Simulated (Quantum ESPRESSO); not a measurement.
## KI (Fm-3m): functionals and potentials for phonons

Wanted: the same phonon run on KI (Fm-3m) at several levels.

Calculated with Quantum ESPRESSO 7.5; DFT LDA, scalar-relativistic, plane waves, PseudoDojo norm-conserving pseudopotentials.

## 1. The structure

Symmetry: Fm-3m, No. 225, cubic system. Conventional cell: a = 7.066 Å, b = 7.066 Å, c = 7.066 Å, α = 90.00°, β = 90.00°, γ = 90.00°. Nearest to K lie 6 I at 3.53 Å. Nearest to I lie 6 K at 3.53 Å. Farther neighbours and most contacts between anions are not listed.

Coordinates:

```cif
data_structure
_symmetry_space_group_name_H-M 'Fm-3m'
_symmetry_Int_Tables_number 225
_cell_length_a 7.0655
_cell_length_b 7.0655
_cell_length_c 7.0655
_cell_angle_alpha 90.000
_cell_angle_beta 90.000
_cell_angle_gamma 90.000
_cell_volume 352.73
loop_
_atom_site_label
_atom_site_type_symbol
_atom_site_symmetry_multiplicity
_atom_site_Wyckoff_symbol
_atom_site_fract_x
_atom_site_fract_y
_atom_site_fract_z
_atom_site_occupancy
K1 K 4 a 0.00000 0.00000 0.00000 1
I1 I 4 b 0.50000 0.00000 0.00000 1
```

## 2. A probe with smearing

Before anything dear is run, a loose run with smearing shows whether this is a metal and how far the cell is from rest.

File probe.in:

```
&control
   calculation = 'scf'
   prefix = 'x'
   outdir = './tmp'
   pseudo_dir = './pseudo'
   tprnfor = .true.
   tstress = .true.
   verbosity = 'high'
/
&system
   ibrav = 0
   nat = 2
   ntyp = 2
   ecutwfc = 72.0
   occupations = 'smearing'
   smearing = 'gaussian'
   degauss = 0.01
/
&electrons
   conv_thr = 1.0d-07
   mixing_beta = 0.7
   electron_maxstep = 100
/
ATOMIC_SPECIES
 K      39.0983  K.upf
 I     126.9045  I.upf
CELL_PARAMETERS angstrom
     0.000000000    3.532775000    3.532775000
     3.532775000    0.000000000    3.532775000
     3.532775000    3.532775000    0.000000000
ATOMIC_POSITIONS crystal
 K      0.000000000   0.000000000   0.000000000
 I      0.500000000   0.500000000   0.500000000
K_POINTS automatic
 4 4 4 0 0 0
```

On the command line:

```bash
> OMP_NUM_THREADS=1 mpirun -n 4 pw.x -nk 4 -in probe.in > probe.out
```

What it wrote:

```text
[banners, grids, parts of the stress and lines that vanish by symmetry left out]
Program PWSCF v.7.5
     Message from routine setup:
     using ibrav=0 with symmetry is DISCOURAGED, use correct ibrav instead
[...]
kinetic-energy cutoff     =      72.0000  Ry
     charge density cutoff     =     288.0000  Ry
     scf convergence threshold =      1.0E-07
[...]
Exchange-correlation= SLA  PW   NOGX NOGC
                           (   1   4   0   0   0   0   0)
[...]
48 Sym. Ops., with inversion, found
[...]
(     0          1          0      )
                  (     0          0          1      )
[...]
( -0.0000000  1.0000000  0.0000000 )
                  ( -0.0000000  0.0000000  1.0000000 )
[...]
(     1          0         -1      )
                  (     0          0         -1      )
[...]
(  0.0000000 -1.0000000 -0.0000000 )
[...]
(    -1          1          0      )
                  (     0          1         -1      )
[...]
( -1.0000000  0.0000000 -0.0000000 )
                  ( -0.0000000  1.0000000 -0.0000000 )
[...]
number of k points=     8  Gaussian smearing, width (Ry)=  0.0100
[...]
End of self-consistent calculation
[...]
the Fermi energy is     3.5805 ev
!    total energy              =     -86.08744974 Ry
[...]
convergence has been achieved in   5 iterations
[...]
atom    1 type  1   force =     0.00000000    0.00000000   -0.00000000
     atom    2 type  2   force =     0.00000000    0.00000000    0.00000000
[...]
Total force =     0.000000     Total SCF correction =     0.000000
[...]
total   stress  (Ry/bohr**3)                   (kbar)     P=      -13.14
[...]
XML data file, charge density, pseudopotentials, collected wavefunctions

   JOB DONE.
```

Run time: 4.5 s. Hardware: 4 MPI ranks of Intel Xeon at 2.70GHz, shared host.

Numbers from this step:

```yaml
volume_per_atom: 44.09 Å³
pressure: -1.314 GPa
gap_on_the_k_mesh: 3.602 eV
```

A gap of 3.6 eV opens on this mesh, so the crystal is taken as an insulator; the start stands at -1.3 GPa.

## 3. Relaxation

The relaxation runs at a cutoff a fifth above that of the response, since stress converges more slowly with the basis than frequencies do. Forces and stress are brought to rest with tight thresholds.

File relax.in:

```
&control
   calculation = 'vc-relax'
   prefix = 'x'
   outdir = './tmp'
   pseudo_dir = './pseudo'
   tprnfor = .true.
   tstress = .true.
   forc_conv_thr = 2.0d-05
   etot_conv_thr = 1.0d-07
   nstep = 40
/
&system
   ibrav = 0
   nat = 2
   ntyp = 2
   ecutwfc = 86
   occupations = 'fixed'
   nbnd = 10
/
&electrons
   conv_thr = 1.0d-11
   mixing_beta = 0.7
   electron_maxstep = 100
/
&ions
/
&cell
   press_conv_thr = 0.2
/
ATOMIC_SPECIES
 K      39.0983  K.upf
 I     126.9045  I.upf
CELL_PARAMETERS angstrom
     0.000000000    3.532775000    3.532775000
     3.532775000    0.000000000    3.532775000
     3.532775000    3.532775000    0.000000000
ATOMIC_POSITIONS crystal
 K      0.000000000   0.000000000   0.000000000
 I      0.500000000   0.500000000   0.500000000
K_POINTS automatic
 6 6 6 0 0 0
```

On the command line:

```bash
> OMP_NUM_THREADS=1 mpirun -n 4 pw.x -nk 4 -in relax.in > relax.out
```

What it wrote:

```text
[banners, grids, parts of the stress and lines that vanish by symmetry left out]
[banner, memory and clock lines left out]
Program PWSCF v.7.5

[...]
kinetic-energy cutoff     =      86.0000  Ry
     charge density cutoff     =     344.0000  Ry
     scf convergence threshold =      1.0E-11
[...]
energy convergence thresh.=      1.0E-07
     force convergence thresh. =      2.0E-05
     press convergence thresh. =      2.0E-01
     Exchange-correlation= SLA  PW   NOGX NOGC
                           (   1   4   0   0   0   0   0)
[...]
48 Sym. Ops., with inversion, found
[...]
number of k points=    16
[...]
End of self-consistent calculation
[...]
highest occupied, lowest unoccupied level (ev):     1.1084    4.7117
!    total energy              =     -86.08756510 Ry
[...]
convergence has been achieved in  10 iterations
[...]
atom    1 type  1   force =     0.00000000   -0.00000000    0.00000000
     atom    2 type  2   force =     0.00000000    0.00000000    0.00000000
     Total force =     0.000000     Total SCF correction =     0.000000
[...]
total   stress  (Ry/bohr**3)                   (kbar)     P=      -13.18
[...]
number of bfgs steps    =   0
[...]
CELL_PARAMETERS (angstrom)
[...]
ATOMIC_POSITIONS (crystal)
K               -0.0000000000        0.0000000000       -0.0000000000
I                0.5000000000        0.5000000000        0.5000000000
[...]
New effective cutoffs (rho, wfc):  345.23   86.38
[...]
End of self-consistent calculation
[...]
highest occupied, lowest unoccupied level (ev):     1.1554    4.7739
!    total energy              =     -86.08791428 Ry
[...]
convergence has been achieved in   7 iterations
[...]
atom    1 type  1   force =     0.00000000    0.00000000    0.00000000
     atom    2 type  2   force =    -0.00000000   -0.00000000   -0.00000000
     Total force =     0.000000     Total SCF correction =     0.000000
[...]
total   stress  (Ry/bohr**3)                   (kbar)     P=      -12.56
[...]
number of bfgs steps    =   1
[...]
WARNING: bfgs curvature condition failed, Theta= 0.843
[...]
CELL_PARAMETERS (angstrom)
[...]
ATOMIC_POSITIONS (crystal)
K               -0.0000000000        0.0000000000       -0.0000000000
I                0.5000000000        0.5000000000        0.5000000000
[...]
New effective cutoffs (rho, wfc):  347.57   86.96
[...]
End of self-consistent calculation
[...]
highest occupied, lowest unoccupied level (ev):     1.2268    4.8686
!    total energy              =     -86.08840309 Ry
[...]
convergence has been achieved in   8 iterations
[...]
atom    1 type  1   force =    -0.00000000    0.00000000    0.00000000
     atom    2 type  2   force =     0.00000000    0.00000000    0.00000000
     Total force =     0.000000     Total SCF correction =     0.000000
[...]
total   stress  (Ry/bohr**3)                   (kbar)     P=      -11.59
[...]
number of bfgs steps    =   2
[...]
CELL_PARAMETERS (angstrom)
[...]
ATOMIC_POSITIONS (crystal)
[...]
New effective cutoffs (rho, wfc):  351.12   87.85
[...]
End of self-consistent calculation
[...]
highest occupied, lowest unoccupied level (ev):     1.7730    5.5936
!    total energy              =     -86.09050091 Ry
[...]
convergence has been achieved in   7 iterations
[...]
atom    1 type  1   force =    -0.00000000    0.00000000    0.00000000
     atom    2 type  2   force =     0.00000000    0.00000000    0.00000000
     Total force =     0.000000     Total SCF correction =     0.000000
[...]
total   stress  (Ry/bohr**3)                   (kbar)     P=       -2.68
[...]
number of bfgs steps    =   5
[...]
New effective cutoffs (rho, wfc):  369.68   92.49
[...]
highest occupied, lowest unoccupied level (ev):     1.9271    5.7988
!    total energy              =     -86.09058710 Ry
[...]
convergence has been achieved in   9 iterations
[...]
atom    1 type  1   force =     0.00000000    0.00000000    0.00000000
     atom    2 type  2   force =    -0.00000000   -0.00000000   -0.00000000
     Total force =     0.000000     Total SCF correction =     0.000000
[...]
total   stress  (Ry/bohr**3)                   (kbar)     P=        0.31
[...]
number of bfgs steps    =   6
[...]
New effective cutoffs (rho, wfc):  369.18   92.37
[...]
highest occupied, lowest unoccupied level (ev):     1.9108    5.7771
!    total energy              =     -86.09058821 Ry
[...]
convergence has been achieved in   6 iterations
[...]
atom    1 type  1   force =     0.00000000    0.00000000    0.00000000
     atom    2 type  2   force =     0.00000000    0.00000000    0.00000000
     Total force =     0.000000     Total SCF correction =     0.000000
[...]
total   stress  (Ry/bohr**3)                   (kbar)     P=       -0.01
[...]
number of bfgs steps    =   7
[...]
CELL_PARAMETERS (angstrom)
[...]
ATOMIC_POSITIONS (crystal)
[...]
New effective cutoffs (rho, wfc):  369.20   92.37
[...]
End of self-consistent calculation
[...]
highest occupied, lowest unoccupied level (ev):     1.9114    5.7779
!    total energy              =     -86.09058821 Ry
[...]
convergence has been achieved in   4 iterations
[...]
atom    1 type  1   force =     0.00000000    0.00000000    0.00000000
     atom    2 type  2   force =     0.00000000    0.00000000    0.00000000
     Total force =     0.000000     Total SCF correction =     0.000000
[...]
total   stress  (Ry/bohr**3)                   (kbar)     P=       -0.00
[...]
bfgs converged in   9 scf cycles and   8 bfgs steps
[...]
End of BFGS Geometry Optimization
     Final enthalpy           =     -86.0905882133 Ry
     File ./tmp/x.bfgs deleted, as requested
[...]
CELL_PARAMETERS (angstrom)
[...]
ATOMIC_POSITIONS (crystal)
K               -0.0000000000        0.0000000000       -0.0000000000
I                0.5000000000        0.5000000000        0.5000000000
[...]
Final scf calculation at the relaxed structure.
[...]
kinetic-energy cutoff     =      86.0000  Ry
     charge density cutoff     =     344.0000  Ry
     scf convergence threshold =      1.0E-13
[...]
press convergence thresh. =      2.0E-01
     Exchange-correlation= SLA  PW   NOGX NOGC
                           (   1   4   0   0   0   0   0)
[...]
48 Sym. Ops., with inversion, found
[...]
number of k points=    16
[...]
c_bands:  1 eigenvalues not converged
[...]
End of self-consistent calculation
[...]
highest occupied, lowest unoccupied level (ev):     1.9114    5.7779
!    total energy              =     -86.09057398 Ry
[...]
convergence has been achieved in  11 iterations
[...]
atom    1 type  1   force =     0.00000000    0.00000000    0.00000000
     atom    2 type  2   force =     0.00000000    0.00000000   -0.00000000
     Total force =     0.000000     Total SCF correction =     0.000000
[...]
total   stress  (Ry/bohr**3)                   (kbar)     P=       -0.02
[...]
XML data file, charge density, pseudopotentials, collected wavefunctions
```

Elapsed: 1.8 min, on 4 MPI ranks; 7.2 min of CPU time.

The steps of the relaxation:

```tsv
step	energy less that of the first step (eV)	largest force (eV/Å)	pressure (GPa)	volume (Å³)
1	0.0000	0.0000	-1.32	88.18
2	-0.0048	0.0000	-1.26	87.59
3	-0.0114	0.0000	-1.16	86.71
4	-0.0203	0.0000	-1.00	85.40
5	-0.0308	0.0000	-0.74	83.45
6	-0.0399	0.0000	-0.27	80.60
7	-0.0411	0.0000	0.03	79.05
8	-0.0411	0.0000	0.00	79.21
9	-0.0411	0.0000	0.00	79.20
10	-0.0409	0.0000	0.00	79.20
```

```tsv
conventional cell, symmetrised	before	after	change
a (Å)	7.066	6.817	-3.5 %
b (Å)	7.066	6.817	-3.5 %
c (Å)	7.066	6.817	-3.5 %
volume (Å³/atom)	44.09	39.60	-10.2 %
```

The relaxed structure:

```
K I
1.0
     0.00000    3.40853    3.40853
     3.40853    0.00000    3.40853
     3.40853    3.40853    0.00000
K I
1 1
Cartesian
  0.0000 0.0000 0.0000
  3.4085 3.4085 3.4085
```

The last row of the table of steps is pw.x's closing run on a basis chosen anew for the final cell, so its energy can jump.

Read from the output:

| Item | Value |
| --- | --- |
| volume per atom | 39.60 Å³ |
| pressure | -0.002 GPa |
| gap on the k-mesh | 3.866 eV |

The volume changes by -10.2 % from the cell with which this run began.

## 4. Ground state

Perturbation theory inherits every error of the wavefunctions, so the threshold is set near the limit of the arithmetic. With a gap, occupations are fixed, which also allows the response to an electric field.

File scf.in:

```
&control
   calculation = 'scf'
   prefix = 'x'
   outdir = './tmp'
   pseudo_dir = './pseudo'
   tprnfor = .true.
   tstress = .true.
/
&system
   ibrav = 0
   nat = 2
   ntyp = 2
   ecutwfc = 72.0
   occupations = 'fixed'
   nbnd = 10
/
&electrons
   conv_thr = 1.0d-12
   mixing_beta = 0.7
   electron_maxstep = 100
/
ATOMIC_SPECIES
 K      39.0983  K.upf
 I     126.9045  I.upf
CELL_PARAMETERS angstrom
     0.000000000    3.408525058    3.408525058
     3.408525058    0.000000000    3.408525058
     3.408525058    3.408525058    0.000000000
ATOMIC_POSITIONS crystal
 K      0.000000000   0.000000000   0.000000000
 I      0.500000000   0.500000000   0.500000000
K_POINTS automatic
 6 6 6 0 0 0
```

On the command line:

```bash
> OMP_NUM_THREADS=1 mpirun -n 4 pw.x -nk 4 -in scf.in > scf.out
```

What it wrote:

```text
[banners, grids, parts of the stress and lines that vanish by symmetry left out]
[banner, memory and clock lines left out]
Program PWSCF v.7.5

[...]
kinetic-energy cutoff     =      72.0000  Ry
     charge density cutoff     =     288.0000  Ry
     scf convergence threshold =      1.0E-12
[...]
Exchange-correlation= SLA  PW   NOGX NOGC
                           (   1   4   0   0   0   0   0)
[...]
48 Sym. Ops., with inversion, found
[...]
number of k points=    16
[...]
End of self-consistent calculation
[...]
highest occupied, lowest unoccupied level (ev):     1.9114    5.7779
!    total energy              =     -86.09054235 Ry
[...]
convergence has been achieved in  10 iterations
[...]
atom    1 type  1   force =    -0.00000000    0.00000000   -0.00000000
     atom    2 type  2   force =     0.00000000    0.00000000    0.00000000
     Total force =     0.000000     Total SCF correction =     0.000000
[...]
total   stress  (Ry/bohr**3)                   (kbar)     P=       -0.03
[...]
XML data file, charge density, pseudopotentials, collected wavefunctions
```

Wall time 10 s (4 MPI ranks); 38 s of CPU time.

Read from the output:

```
pressure : -0.003000 GPa
```

The cell stands at -0.0030 GPa, close enough for phonons.

(Part 1 of 4 ends here.)

[Host names and launcher messages were left out of these logs when they were recorded.]

[Logs are printed without paths, hosts, clocks, repeated set-up lines and the standing remarks that a program may print on its own settings, such as how far it seeks lower states.]

[Hosts, paths, dates, database ids (printed as entryN), source tags and the programs' standing remarks are cut or masked in the printed files.]
